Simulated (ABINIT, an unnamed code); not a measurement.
# Mo (Im-3m): electron-phonon coupling, part 3 of 6

Aim: phonons of metallic Mo (Im-3m) and how strongly they couple to the electrons.

ABINIT 10.8.3; DFT PBE, scalar-relativistic, plane waves, PseudoDojo norm-conserving pseudopotentials.

So far. Step 3 (Relaxation): The volume changes by +1.4 % in this run and stands +1.4 % from the first cell. Step 4 (Self-consistent run for the response): The cell stands at -0.57 GPa: the relaxation ran with a smoothed and higher cutoff, and the difference is a stress of the finite basis. The relaxed cell has a = 3.161 Å (conventional setting).

## Step 7: Dispersion

anaddb transforms the dynamical matrices to force constants and back along the path; points of the mesh come back as solved, but for the sum rule and, in polar crystals, the LO-TO term at Γ; the rest is interpolation.

anaddb.abi reads:

```
ddb_filepath "all_DDB"
output_file "anaddb.abo"
outdata_prefix "anaddb"
ifcflag 1
ngqpt 4 4 4
nqshft 1
q1shft 0.0 0.0 0.0
asr 1
chneut 0
dipdip 0
dipquad 0
quadquad 0
enunit 0
eivec 0
nph1l 62
qph1l 
    0.0 0.0 0.0 1.0
    0.05 -0.05 0.05 1.0
    0.1 -0.1 0.1 1.0
    0.15 -0.15 0.15 1.0
    0.2 -0.2 0.2 1.0
    0.25 -0.25 0.25 1.0
    0.3 -0.3 0.3 1.0
    0.35 -0.35 0.35 1.0
    0.4 -0.4 0.4 1.0
    0.45 -0.45 0.45 1.0
    0.5 -0.5 0.5 1.0
    0.45 -0.45 0.5 1.0
    0.4 -0.4 0.5 1.0
    0.35 -0.35 0.5 1.0
    0.3 -0.3 0.5 1.0
    0.25 -0.25 0.5 1.0
    0.2 -0.2 0.5 1.0
    0.15 -0.15 0.5 1.0
    0.1 -0.1 0.5 1.0
    0.05 -0.05 0.5 1.0
    0.0 0.0 0.5 1.0
    0.0 0.0 0.45 1.0
    0.0 0.0 0.4 1.0
    0.0 0.0 0.35 1.0
    0.0 0.0 0.3 1.0
    0.0 0.0 0.25 1.0
    0.0 0.0 0.2 1.0
    0.0 0.0 0.15 1.0
    0.0 0.0 0.1 1.0
    0.0 0.0 0.05 1.0
    0.0 0.0 0.0 1.0
    0.025 0.025 0.025 1.0
    0.05 0.05 0.05 1.0
    0.075 0.075 0.075 1.0
    0.1 0.1 0.1 1.0
    0.125 0.125 0.125 1.0
    0.15 0.15 0.15 1.0
    0.175 0.175 0.175 1.0
    0.2 0.2 0.2 1.0
    0.225 0.225 0.225 1.0
    0.25 0.25 0.25 1.0
    0.275 0.175 0.275 1.0
    0.3 0.1 0.3 1.0
    0.325 0.025 0.325 1.0
    0.35 -0.05 0.35 1.0
    0.375 -0.125 0.375 1.0
    0.4 -0.2 0.4 1.0
    0.425 -0.275 0.425 1.0
    0.45 -0.35 0.45 1.0
    0.475 -0.425 0.475 1.0
    0.5 -0.5 0.5 1.0
    0.25 0.25 0.25 1.0
    0.225 0.225 0.275 1.0
    0.2 0.2 0.3 1.0
    0.175 0.175 0.325 1.0
    0.15 0.15 0.35 1.0
    0.125 0.125 0.375 1.0
    0.1 0.1 0.4 1.0
    0.075 0.075 0.425 1.0
    0.05 0.05 0.45 1.0
    0.025 0.025 0.475 1.0
    0.0 0.0 0.5 1.0
```

mrgddb.in reads:

```
all_DDB
merged
8
dfpt_gammao_DDB
dfpt_qo_DS1_DDB
dfpt_qo_DS2_DDB
dfpt_qo_DS3_DDB
dfpt_qo_DS4_DDB
dfpt_qo_DS5_DDB
dfpt_qo_DS6_DDB
dfpt_qo_DS7_DDB
```

Started as:

```console
$ mrgddb < mrgddb.in > mrgddb.log
$ OMP_NUM_THREADS=1 anaddb anaddb.abi > anaddb.log
```

Numbers of over 12 decimals in the logs are rounded to 6 here.

anaddb.abo, the main output file:

```text
[banners, grids, parts of the stress and lines that vanish by symmetry left out]
-outvars_anaddb: echo values of input variables ----------------------

 Flags :
[...]
Phonon wavevector (reduced coordinates) :  0.00000  0.00000  0.00000
 Phonon energies in Hartree :
[...]
Phonon frequencies in cm-1    :
-  0.000000E+00  0.000000E+00  0.000000E+00
[...]
Phonon wavevector (reduced coordinates) :  0.05000 -0.05000  0.05000
 Phonon energies in Hartree :
[...]
Phonon frequencies in cm-1    :
-  3.683196E+01  3.683196E+01  6.472091E+01
[...]
Phonon wavevector (reduced coordinates) :  0.10000 -0.10000  0.10000
 Phonon energies in Hartree :
[...]
Phonon frequencies in cm-1    :
-  7.100844E+01  7.100844E+01  1.240893E+02
[...]
Phonon wavevector (reduced coordinates) :  0.15000 -0.15000  0.15000
 Phonon energies in Hartree :
[...]
Phonon frequencies in cm-1    :
-  1.008691E+02  1.008691E+02  1.744593E+02
  Phonon wavevector (reduced coordinates) :  0.20000 -0.20000  0.20000
 Phonon energies in Hartree :
[...]
Phonon frequencies in cm-1    :
-  1.260462E+02  1.260462E+02  2.139587E+02
  Phonon wavevector (reduced coordinates) :  0.25000 -0.25000  0.25000
 Phonon energies in Hartree :
[...]
Phonon frequencies in cm-1    :
-  1.468893E+02  1.468893E+02  2.409339E+02
  Phonon wavevector (reduced coordinates) :  0.30000 -0.30000  0.30000
 Phonon energies in Hartree :
[...]
Phonon frequencies in cm-1    :
-  1.636161E+02  1.636161E+02  2.528139E+02
  Phonon wavevector (reduced coordinates) :  0.35000 -0.35000  0.35000
 Phonon energies in Hartree :
[...]
Phonon frequencies in cm-1    :
-  1.760557E+02  1.760557E+02  2.474698E+02
  Phonon wavevector (reduced coordinates) :  0.40000 -0.40000  0.40000
 Phonon energies in Hartree :
[...]
Phonon frequencies in cm-1    :
-  1.841357E+02  1.841357E+02  2.269711E+02
  Phonon wavevector (reduced coordinates) :  0.45000 -0.45000  0.45000
 Phonon energies in Hartree :
[...]
Phonon frequencies in cm-1    :
-  1.883719E+02  1.883719E+02  2.016758E+02
  Phonon wavevector (reduced coordinates) :  0.50000 -0.50000  0.50000
 Phonon energies in Hartree :
[...]
Phonon frequencies in cm-1    :
-  1.896374E+02  1.896374E+02  1.896374E+02
  Phonon wavevector (reduced coordinates) :  0.45000 -0.45000  0.50000
 Phonon energies in Hartree :
[...]
Phonon frequencies in cm-1    :
-  1.890278E+02  1.923853E+02  1.927109E+02
  Phonon wavevector (reduced coordinates) :  0.40000 -0.40000  0.50000
 Phonon energies in Hartree :
[...]
Phonon frequencies in cm-1    :
-  1.872160E+02  1.999646E+02  2.005763E+02
  Phonon wavevector (reduced coordinates) :  0.35000 -0.35000  0.50000
 Phonon energies in Hartree :
[...]
Phonon frequencies in cm-1    :
-  1.842324E+02  2.100339E+02  2.107279E+02
[...]
Phonon wavevector (reduced coordinates) :  0.17500  0.17500  0.32500
 Phonon energies in Hartree :
[...]
Phonon frequencies in cm-1    :
-  2.039555E+02  2.067517E+02  2.244117E+02
  Phonon wavevector (reduced coordinates) :  0.15000  0.15000  0.35000
 Phonon energies in Hartree :
[...]
Phonon frequencies in cm-1    :
-  1.978244E+02  2.056925E+02  2.313722E+02
  Phonon wavevector (reduced coordinates) :  0.12500  0.12500  0.37500
 Phonon energies in Hartree :
[...]
Phonon frequencies in cm-1    :
-  1.895993E+02  2.043834E+02  2.389466E+02
  Phonon wavevector (reduced coordinates) :  0.10000  0.10000  0.40000
 Phonon energies in Hartree :
[...]
Phonon frequencies in cm-1    :
-  1.796718E+02  2.028201E+02  2.464760E+02
  Phonon wavevector (reduced coordinates) :  0.07500  0.07500  0.42500
 Phonon energies in Hartree :
[...]
Phonon frequencies in cm-1    :
-  1.690077E+02  2.011606E+02  2.532538E+02
  Phonon wavevector (reduced coordinates) :  0.05000  0.05000  0.45000
 Phonon energies in Hartree :
[...]
Phonon frequencies in cm-1    :
-  1.591698E+02  1.996677E+02  2.586266E+02
  Phonon wavevector (reduced coordinates) :  0.02500  0.02500  0.47500
 Phonon energies in Hartree :
[...]
Phonon frequencies in cm-1    :
-  1.520942E+02  1.986256E+02  2.620733E+02
  Phonon wavevector (reduced coordinates) :  0.00000  0.00000  0.50000
 Phonon energies in Hartree :
[...]
Phonon frequencies in cm-1    :
-  1.495002E+02  1.982512E+02  2.632603E+02
-
```

Read from the output:

```yaml
lowest_frequency_on_the_path: 0 cm⁻¹
```

Anaddb. The phonon branches at the labelled points (cm⁻¹):

| point | branch 1 | branch 2 | branch 3 |
| --- | --- | --- | --- |
| Γ | 0 | 0 | 0 |
| halfway | 147 | 147 | 241 |
| H | 190 | 190 | 190 |
| halfway | 175 | 221 | 234 |
| N | 150 | 198 | 263 |
| halfway | 114 | 133 | 195 |
| Γ | 0 | 0 | 0 |
| halfway | 162 | 162 | 199 |
| P | 211 | 211 | 211 |
| halfway | 209 | 223 | 223 |
| H | 190 | 190 | 190 |
| jump to P | 211 | 211 | 211 |
| halfway | 190 | 204 | 239 |
| N | 150 | 198 | 263 |

The phonon branches as a text plot (rows in cm⁻¹):

```
    258 |       *          *****                               **
    247 |        *        *                                   *
    236 |     **         *      *                            *
    225 |         *     ***                        ***      *
    214 |    *         **                   *******  **    *
    203 |          *  *    ***             * **  ****  **   *****
    192 |          ****       ** *                       **
    181 |        **    **                 * *                 *
    170 |   *            **     * *
    159 |       *          *               *                   *
    148 |     **            ****         *                      *
    137 |                       **        *
    126 |  * *                     *
    115 |                        *
    104 |   *                     *     **
     93 |                         * *
     82 |                          *
     71 |  *                       *    *
     60 | *                         *
     49 |                           ** *
     38 | *                            *
     27 |                            *
     16 |
      5 |*                            *
         Γ           H       N        Γ         P        H|P    N
```

All branches are real along the path.

## Step 8: Sums over the zone

Sums over the zone need many more wavevectors than were solved, so the interpolation is sampled on a dense mesh.

anaddb.abi reads:

```
ddb_filepath "all_DDB"
output_file "anaddb.abo"
outdata_prefix "anaddb"
ifcflag 1
ngqpt 4 4 4
nqshft 1
q1shft 0.0 0.0 0.0
asr 1
chneut 0
dipdip 0
dipquad 0
quadquad 0
prtdos 2
ng2qpt 20 20 20
dosdeltae 4.5563e-06
ntemper 11
temperinc 100.0
tempermin 0.0
```

Started as:

```console
$ OMP_NUM_THREADS=1 anaddb anaddb.abi > anaddb.log
```

anaddb.abo, the main output file:

```text
[banners, grids, parts of the stress and lines that vanish by symmetry left out]
-outvars_anaddb: echo values of input variables ----------------------

 Flags :
     ifcflag         1
 Miscellaneous information :
         asr         1
      chneut         0
 Interatomic Force Constants Inputs :
      dipdip         0
     dipquad         0
    quadquad         0
      ifcana         0
      ifcout         0
 Description of grid 1 :
        brav         1
       ngqpt         4         4         4
      nqshft         1
      q1shft
                     0.00000000E+00  0.00000000E+00  0.00000000E+00
 Phonon DOS information :
   dosdeltae  4.55630000E-06
    dossmear  4.55633525E-06
 Description of grid 2 (Fourier interp. or BZ sampling):
      ng2qpt        20        20        20
      ngrids         4
      q2shft         0.00000000E+00  0.00000000E+00  0.00000000E+00

================================================================================

 read the DDB information and perform some checks

  ==== Info on the Cryst% object ====
 Real(R)+Recip(G) space primitive vectors, cartesian coordinates (Bohr,Bohr^-1):
 R(1)= -2.9870503  2.9870503  2.9870503  G(1)=  0.0000000  0.1673892  0.1673892
 R(2)=  2.9870503 -2.9870503  2.9870503  G(2)=  0.1673892  0.0000000  0.1673892
 R(3)=  2.9870503  2.9870503 -2.9870503  G(3)=  0.1673892  0.1673892  0.0000000
 Unit cell volume ucvol=  1.0660746E+02 bohr^3
 Angles (23,13,12)=  1.09471221E+02  1.09471221E+02  1.09471221E+02 degrees
 Time-reversal symmetry is present
 Reduced atomic positions [iatom, xred, symbol]:
    1)    0.0000000  0.0000000  0.0000000  Mo

 DDB file with 8 blocks has been read.

================================================================================

 Calculation of the interatomic forces

       Homogeneous q point set in the B.Z.
 Grid q points  :       64
  1)   0.00000000E+00  0.00000000E+00  0.00000000E+00
  2)   2.50000000E-01  0.00000000E+00  0.00000000E+00
  3)   5.00000000E-01  0.00000000E+00  0.00000000E+00
  4)  -2.50000000E-01  0.00000000E+00  0.00000000E+00
  5)   0.00000000E+00  2.50000000E-01  0.00000000E+00
  6)   2.50000000E-01  2.50000000E-01  0.00000000E+00
  7)   5.00000000E-01  2.50000000E-01  0.00000000E+00
  8)  -2.50000000E-01  2.50000000E-01  0.00000000E+00
  9)   0.00000000E+00  5.00000000E-01  0.00000000E+00
 10)   2.50000000E-01  5.00000000E-01  0.00000000E+00
 11)   5.00000000E-01  5.00000000E-01  0.00000000E+00
 12)  -2.50000000E-01  5.00000000E-01  0.00000000E+00
 13)   0.00000000E+00 -2.50000000E-01  0.00000000E+00
 14)   2.50000000E-01 -2.50000000E-01  0.00000000E+00
[...]
58)   2.50000000E-01  5.00000000E-01 -2.50000000E-01
 59)   5.00000000E-01  5.00000000E-01 -2.50000000E-01
 60)  -2.50000000E-01  5.00000000E-01 -2.50000000E-01
 61)   0.00000000E+00 -2.50000000E-01 -2.50000000E-01
 62)   2.50000000E-01 -2.50000000E-01 -2.50000000E-01
 63)   5.00000000E-01 -2.50000000E-01 -2.50000000E-01
 64)  -2.50000000E-01 -2.50000000E-01 -2.50000000E-01

 The interatomic forces have been obtained

================================================================================

 Calculation of phonon density of states

 Average speed of sound partial sums:     0.1871899947E-02 (at units)
-                                   =           4.0951 [km/s]

 Debye frequency from partial sums:     0.1538758365E-02 (Ha)
-                                 =     0.1012454367E+02 (THz)
-Debye temperature from partial sums:     0.4859014609E+03 (K)

 Average speed of sound:     0.2016064954E-02 (at units)
-                      =           4.4105 [km/s]

 Debye frequency from DOS:     0.1657266361E-02 (Ha)
-                        =     0.1090428883E+02 (THz)
-Debye temperature from DOS:     0.5233233262E+03 (K)

-
```

Read from the output:

```
share of modes beyond 3i cm⁻¹ on the dense interpolated mesh : 0
zero-point energy per atom                                   : 35.44 meV
heat capacity at 300 K                                       : 23.21 J/(mol atoms K)
vibrational entropy at 300 K                                 : 28.81 J/(mol atoms K)
```

Tetrahedra. Phonon density of states against wavenumber; read off at these points:

wavenumber (cm⁻¹), phonon density of states (1/cm⁻¹/cell) and a bar:
```
      0.0     0.0000 
     10.0     0.0000 
     20.0     0.0001 
     30.0     0.0002 
     40.0     0.0003 
     50.0     0.0006 
     60.0     0.0009 #
     70.0     0.0013 #
     80.0     0.0018 #
     90.0     0.0024 ##
    100.0     0.0032 ##
    110.0     0.0042 ###
    120.0     0.0055 ####
    130.0     0.0073 ######
    140.0     0.0100 ########
    150.0     0.0158 ############
    160.0     0.0195 ###############
    170.0     0.0218 #################
    180.0     0.0253 ####################
    190.0     0.0303 ########################
    200.0     0.0365 #############################
    202.0     0.0384 ##############################
    210.0     0.0268 #####################
    220.0     0.0153 ############
    230.0     0.0186 ###############
    240.0     0.0251 ####################
    248.0     0.0316 #########################
    250.0     0.0267 #####################
    260.0     0.0048 ####
    270.0     0.0000
```

Harmonic thermodynamic functions per atom, summed over the density of states scaled to three modes an atom; melting is ignored. Thermodynamic functions:

| T (K) | F_vib (meV/atom) | S (J/mol-atom/K) | C_V (J/mol-atom/K) |
| --- | --- | --- | --- |
| 0 | 35.44 | 0 | 0 |
| 50 | 35.3 | 1.217 | 3.951 |
| 100 | 33.24 | 7.229 | 13.87 |
| 200 | 18.95 | 19.75 | 21.27 |
| 300 | -6.46 | 28.81 | 23.21 |
| 400 | -39.99 | 35.6 | 23.95 |
| 500 | -79.78 | 40.99 | 24.3 |
| 600 | -124.6 | 45.44 | 24.49 |
| 700 | -173.7 | 49.22 | 24.61 |
| 800 | -226.5 | 52.52 | 24.69 |
| 900 | -282.5 | 55.43 | 24.74 |
| 1000 | -341.3 | 58.03 | 24.78 |

At 300 K the heat capacity has reached 93 % of the Dulong-Petit value.

## Step 9: Levels on a dense mesh

The coupling is a sum over pairs of states at the Fermi level and needs a much denser mesh than the density does.

nscf.abi reads:

```
# bands on a dense mesh
iscf -2
getden_filepath "gso_DEN"
tolwfr 1.0d-16
nbdbuf 2
prtwf 1

# basis, mesh and filling
ecut 36.0
ngkpt 24 24 24
nshiftk 1
shiftk 0.0 0.0 0.0
istwfk *1
occopt 7
tsmear 0.01
nband 13
nstep 100
diemac 1000000.0
prtebands 0
prtgsr 0

# cell and atoms
acell 3*1.0 Angstrom
rprim 
    -1.580678951 1.580678951 1.580678951
    1.580678951 -1.580678951 1.580678951
    1.580678951 1.580678951 -1.580678951
ntypat 1
znucl 42
natom 1
typat 1
xred 
    0.0 0.0 0.0
pp_dirpath "./pseudo"
pseudos "Mo.upf"
```

Started as:

```console
$ OMP_NUM_THREADS=1 mpirun -n 4 abinit nscf.abi > nscf.log
```

nscf.abo, the main output file:

```text
[banners, grids, parts of the stress and lines that vanish by symmetry left out]
- input  file    -> nscf.abi
- output file    -> nscf.abo
- root for input  files -> nscfi
[...]
Symmetries : space group Im -3 m (#229); Bravais cI (body-center cubic)
[...]
mpw =        1144          nfft =       27000          nkpt =         413
[...]
== DATASET  1 ==================================================================
[...]
cutoff_energies: {ecut:  36.0, pawecutdg:  -1.0, }
[...]
-outvars: echo values of variables after computation
            acell      1.8897261259E+00  1.8897261259E+00  1.8897261259E+00 Bohr
================================================================================
```

(Continued in part 4 of 6.)

[Host names and launcher messages were left out of these logs when they were recorded.]

[Logs are printed without paths, hosts, clocks, repeated set-up lines and the standing remarks that a program may print on its own settings, such as how far it seeks lower states.]

[Hosts, paths, dates, database ids (printed as entryN), source tags and the programs' standing remarks are cut or masked in the printed files.]
